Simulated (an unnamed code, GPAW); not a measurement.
# Cost against accuracy in the optics of TeMoS (model structure), part 2 of 2

Settings are changed, step by step, from a base run on TeMoS (model structure). The structure is a model built here, which may or may not match a known phase. The cell is first relaxed with the unnamed code.

GPAW 26.7.0; DFT, PBE, plane-wave PAW (GPAW data sets), scalar-relativistic, RPA, optical limit.

So far. Step 7 (Fewer bands): The static polarisability goes from 8.35 to 8.17 Å and the strongest peak stays at 3.21 eV.

### 9. Scissors of 1 eV

The gap is opened by hand; the transitions move up and the static response falls.

The input, df.py:

```python
from gpaw.response.df import DielectricFunction

df = DielectricFunction('full.gpw', frequencies={'type': 'nonlinear', 'domega0': 0.03, 'omega2': 8},
                        ecut=30,
                        eta=0.1,
                        nbands=47,
                        truncation='2D',
                        eshift=1,
                        txt='df.txt')
for direction in ['x']:
    df.get_polarizability(xc='RPA', direction=direction, filename=f'df_{direction}.csv')
```

Run with:

```
$ OMP_NUM_THREADS=1 python df.py
```

Numbers of over 12 decimals in the logs are rounded to 6 here.

What it wrote:

```text
Using integrator: PointIntegrator
NonLinearFrequencyDescriptor(from 0.000 to 81.948 eV, 522 points)
Nonperiodic BCs:  [False False  True]
Using integrator: PointIntegrator
NonLinearFrequencyDescriptor(from 0.000 to 81.948 eV, 522 points)
Nonperiodic BCs:  [False False  True]

Calculating chi0 body with:
    Ground state adapter containing:
    Number of spins: 1
    Number of kpoints: 576
    Number of irreducible kpoints: 61
    Number of completely occupied states: 13
    Number of partially occupied states: 13

    Linear response parametrization:
    q_c: [0.0, 0.0, 0.0]
[...]
Calculating chi0 optical extensions with:
    Ground state adapter containing:
    Number of spins: 1
    Number of kpoints: 576
    Number of irreducible kpoints: 61
    Number of completely occupied states: 13
    Number of partially occupied states: 13

    Linear response parametrization:
    Number of frequency points: 522
    Planewave cutoff: 30.0
    Number of bands: 47
    Number of planewaves: 83
    Broadening (eta): 0.1
Integrating chi0 head and wings.

Symmetries of q_c:
    Direct symmetries (Uq -> q): 6
    Indirect symmetries (TUq -> q): 6
In total 12 allowed symmetries.

61 groups of equivalent kpoints. 89.409722% reduction.

Integral kind: spectral function wings
```

This step gave:

- static polarisability along x: 6.326 Å
- strongest absorbance peak: 4.207 eV
- peak absorbance: 24.80 %

The runs together. Absorbance of the free sheet against photon energy; read off at these points:

| photon energy (eV) | base run (%) | scissors of 1 eV (%) |
| --- | --- | --- |
| 0.00 | 0 | 0 |
| 0.50 | 0.0426 | 0.0134 |
| 1.00 | 0.279 | 0.0621 |
| 1.50 | 3.54 | 0.187 |
| 2.00 | 9.05 | 0.613 |
| 2.50 | 14.4 | 5.78 |
| 2.74 | 19.1 | 10.1 |
| 3.00 | 16.9 | 13.1 |
| 3.22 | 20.2 | 12.0 |
| 3.50 | 18.8 | 19.1 |
| 4.00 | 14.3 | 21.2 |
| 4.11 | 15.4 | 22.9 |
| 4.20 | 14.4 | 24.8 |
| 4.50 | 13.0 | 22.9 |
| 5.00 | 12.2 | 17.3 |
| 5.32 | 14.1 | 15.4 |
| 5.50 | 14.0 | 15.5 |
| 6.00 | 11.1 | 14.3 |
| 6.50 | 7.77 | 16.2 |
| 7.00 | 7.82 | 12.7 |
| 7.50 | 7.81 | 8.88 |
| 8.00 | 7.76 | 8.84 |
| 8.50 | 8.81 | 8.80 |
| 9.00 | 11.1 | 8.67 |
| 9.15 | 11.4 | 8.79 |
| 9.50 | 10.5 | 9.77 |
| 10.00 | 10.2 | 12.1 |
| 10.50 | 9.76 | 11.5 |
| 11.00 | 9.16 | 11.1 |
| 11.50 | 7.83 | 10.6 |
| 12.00 | 8.13 | 9.94 |
| 12.50 | 6.97 | 8.48 |
| 13.00 | 6.13 | 8.78 |
| 13.50 | 6.57 | 7.51 |
| 14.00 | 5.80 | 6.61 |
| 14.50 | 5.57 | 7.04 |
| 15.00 | 4.93 | 6.22 |
| 15.50 | 4.34 | 5.97 |
| 16.00 | 4.56 | 5.28 |
| 16.50 | 5.11 | 4.65 |

The static polarisability goes from 8.35 to 6.33 Å and the strongest peak goes from 3.21 to 4.21 eV.

### 10. Coarser mesh, 12×12×1

The spectrum is a sum over the zone, so the mesh is the first thing to converge.

This step: DFT, PBE, plane-wave PAW (GPAW data sets), scalar-relativistic, bands at fixed density (GPAW 26.7.0).

The input, nscf.py:

```python
from ase.dft.bandgap import bandgap
from gpaw import GPAW, FermiDirac

calc = GPAW('gs.gpw').fixed_density(kpts={'size': (12, 12, 1), 'gamma': True}, nbands=53, convergence={'bands': 47},
                                    occupations=FermiDirac(0.001), txt='nscf.txt')
print('gap (eV)', bandgap(calc, output=None)[0])
print('direct gap (eV)', bandgap(calc, direct=True, output=None)[0])
print('top band over the Fermi level (eV)', min(calc.get_eigenvalues(kpt=k)[46] for k in range(len(calc.get_ibz_k_points()))) - calc.get_fermi_level())
calc.write('full.gpw', mode='all')
```

Run with:

```
$ OMP_NUM_THREADS=1 python nscf.py
```

What it wrote:

```text
Diagonalizing LCAO Hamiltonian
Converting LCAO to pw mode
convergence criteria:
- Maximum integral of absolute [eigenst]ate change: 4e-08 eV^2 / valence electron
maximum number of iterations: 150

SCF iterations
|iter     |      energy | eigst |  dens |
|iter:   1||             | +3.36 |       |
|iter:   2||             | +2.06 |       |
|iter:   3||             | +1.19 |       |
[...]
|iter:  14||             | -6.85 |       |
|iter:  15||             | -7.30 |       |
|iter:  16||             | -7.73c|       |
SCF steps: 16
  __  _  _
 | _ |_)|_||  |
 |__||  | ||/\| - 26.7.0

Versions:
  Python: 3.12.14
  ASE:    3.29.0
  Numpy:  2.5.5
  Scipy:  1.18.1
  Libxc:  7.0.0

Input parameters:
  mode=PW(ecut=400.0),
  convergence={'bands': 47},
  gpts=array([16, 16, 90]),
  kpts=MonkhorstPack(size=(12, 12, 1), gamma=True),
  maxiter=150,
  nbands=53,
  occupations=Occupations(name='fermi-dirac', width=0.001, fixmagmom=False),
  parallel={},
  xc=XC(name='PBE')

--- standard output ---
gap (eV) 1.004196
direct gap (eV) 1.384197
top band over the Fermi level (eV) 16.683426
```

### 11. Dielectric function on the coarser mesh, 12×12×1

A change of the response mesh tests the sum over the zone.

This step: DFT, PBE, plane-wave PAW (GPAW data sets), scalar-relativistic, RPA, optical limit (GPAW 26.7.0).

Changes to df.py since step 9:

```diff
@@ -7,3 +7,2 @@
                         truncation='2D',
-                        eshift=1,
                         txt='df.txt')
```

Run with:

```
$ OMP_NUM_THREADS=1 python df.py
```

What it wrote:

```text
Using integrator: PointIntegrator
NonLinearFrequencyDescriptor(from 0.000 to 81.948 eV, 522 points)
Nonperiodic BCs:  [False False  True]
Using integrator: PointIntegrator
NonLinearFrequencyDescriptor(from 0.000 to 81.948 eV, 522 points)
Nonperiodic BCs:  [False False  True]

Calculating chi0 body with:
    Ground state adapter containing:
    Number of spins: 1
    Number of kpoints: 144
    Number of irreducible kpoints: 19
    Number of completely occupied states: 13
    Number of partially occupied states: 13

    Linear response parametrization:
    q_c: [0.0, 0.0, 0.0]
[...]
Calculating chi0 optical extensions with:
    Ground state adapter containing:
    Number of spins: 1
    Number of kpoints: 144
    Number of irreducible kpoints: 19
    Number of completely occupied states: 13
    Number of partially occupied states: 13

    Linear response parametrization:
    Number of frequency points: 522
    Planewave cutoff: 30.0
    Number of bands: 47
    Number of planewaves: 83
    Broadening (eta): 0.1
Integrating chi0 head and wings.

Symmetries of q_c:
    Direct symmetries (Uq -> q): 6
    Indirect symmetries (TUq -> q): 6
In total 12 allowed symmetries.

19 groups of equivalent kpoints. 86.805556% reduction.

Integral kind: spectral function wings
```

This step gave:

| Item | Value |
| --- | --- |
| static polarisability along x | 8.354 Å |

The sum runs over mesh points 0.18 Å⁻¹ apart with no interpolation, so peaks are partly noise of the mesh and static values carry its error.

The absorbance of the free sheet has structure finer than the step of the table below, so its rows give means over 0.5 eV, whole bins alone (the curve runs from 0 to 16.6 eV). Peaks (eV: height): base run 2.74: 19.1, 3.22: 20.2, 5.32: 14.1, 9.15: 11.4; dielectric function on the coarser mesh, 12×12×1 1.95: 10.1, 2.74: 19.0, 3.22: 23.1, 5.32: 14.2, 9.09: 12.5.

The runs together. Absorbance of the free sheet against photon energy; means over each step:

| photon energy (eV) | base run (%) | dielectric function on the coarser mesh, 12×12×1 (%) |
| --- | --- | --- |
| 0.5 | 0.0489 | 0.0489 |
| 1.0 | 0.340 | 0.347 |
| 1.5 | 3.57 | 3.64 |
| 2.0 | 8.56 | 8.28 |
| 2.5 | 14.6 | 14.9 |
| 3.0 | 17.9 | 17.7 |
| 3.5 | 18.2 | 18.1 |
| 4.0 | 14.5 | 14.4 |
| 4.5 | 12.6 | 12.6 |
| 5.0 | 12.2 | 12.1 |
| 5.5 | 13.6 | 13.5 |
| 6.0 | 10.8 | 10.9 |
| 6.5 | 7.42 | 7.45 |
| 7.0 | 7.67 | 7.77 |
| 7.5 | 7.94 | 7.63 |
| 8.0 | 7.95 | 7.83 |
| 8.5 | 8.87 | 8.89 |
| 9.0 | 10.9 | 11.3 |
| 9.5 | 10.6 | 10.7 |
| 10.0 | 9.89 | 9.40 |
| 10.5 | 9.59 | 9.92 |
| 11.0 | 9.09 | 8.85 |
| 11.5 | 7.98 | 7.54 |
| 12.0 | 8.05 | 8.85 |
| 12.5 | 6.86 | 6.83 |
| 13.0 | 6.25 | 5.83 |
| 13.5 | 6.44 | 6.61 |
| 14.0 | 5.88 | 5.67 |
| 14.5 | 5.62 | 5.74 |
| 15.0 | 4.98 | 5.00 |
| 15.5 | 4.40 | 4.40 |
| 16.0 | 4.62 | 4.63 |

The static polarisability stays at 8.35 Å.

### 12. Result

Missteps, static runs and runs along another axis are left out of this table.

The runs compared:

| no. | run | static polarisability along x (Å) |
| --- | --- | --- |
| 1 | dielectric function, RPA | 8.354 |
| 2 | fewer bands | 8.169 |
| 3 | broadening, 0.5 eV | 8.086 |
| 4 | scissors of 1 eV | 6.326 |
| 5 | dielectric function on the coarser mesh, 12×12×1 (k not converged) | 8.354 |

### 13. Outcome

```yaml
static_polarisability_along_x: 8.35 Å
strongest_absorbance_peak: 3.21 eV
peak_absorbance: 20.2 %
```

What this shows: The static polarisability moves most in “scissors of 1 eV” (-24 %), “broadening, 0.5 eV” (-3 %) and “fewer bands” (-2 %). It changes by under 1 % in “dielectric function on the coarser mesh, 12×12×1”. In the base run the highest peak of the absorbance is 20.2 % of normally incident light, at 3.21 eV (E ∥ x, up to 17 eV). Across the runs of step 12 the static polarisability along x runs from 6.33 Å (scissors of 1 eV) to 8.35 Å (dielectric function, RPA). Excitons and phonon-assisted transitions are missing; PBE gaps are as a rule too small, which pulls the onset down and the polarisability up. Spin-orbit coupling is left out although heavy atoms are present. The sum runs over mesh points, so small or evenly spaced maxima can still be ripples of the mesh. The curves end at 17 eV, about where the summed bands run out. GPAW gives the polarisability directly, with the Coulomb interaction cut off across the sheet. In this version of GPAW the matrix elements of the optical limit are incomplete, which can lower ε − 1 by up to a tenth where first-row anions or d states rule, and shift it by more in d metals.

[Machine, clock and banner lines and Python warnings are left out of the logs.]

[Logs are printed without paths, hosts, clocks, repeated set-up lines and the standing remarks that a program may print on its own settings, such as how far it seeks lower states.]

[Hosts, paths, dates, database ids (printed as entryN), source tags and the programs' standing remarks are cut or masked in the printed files.]
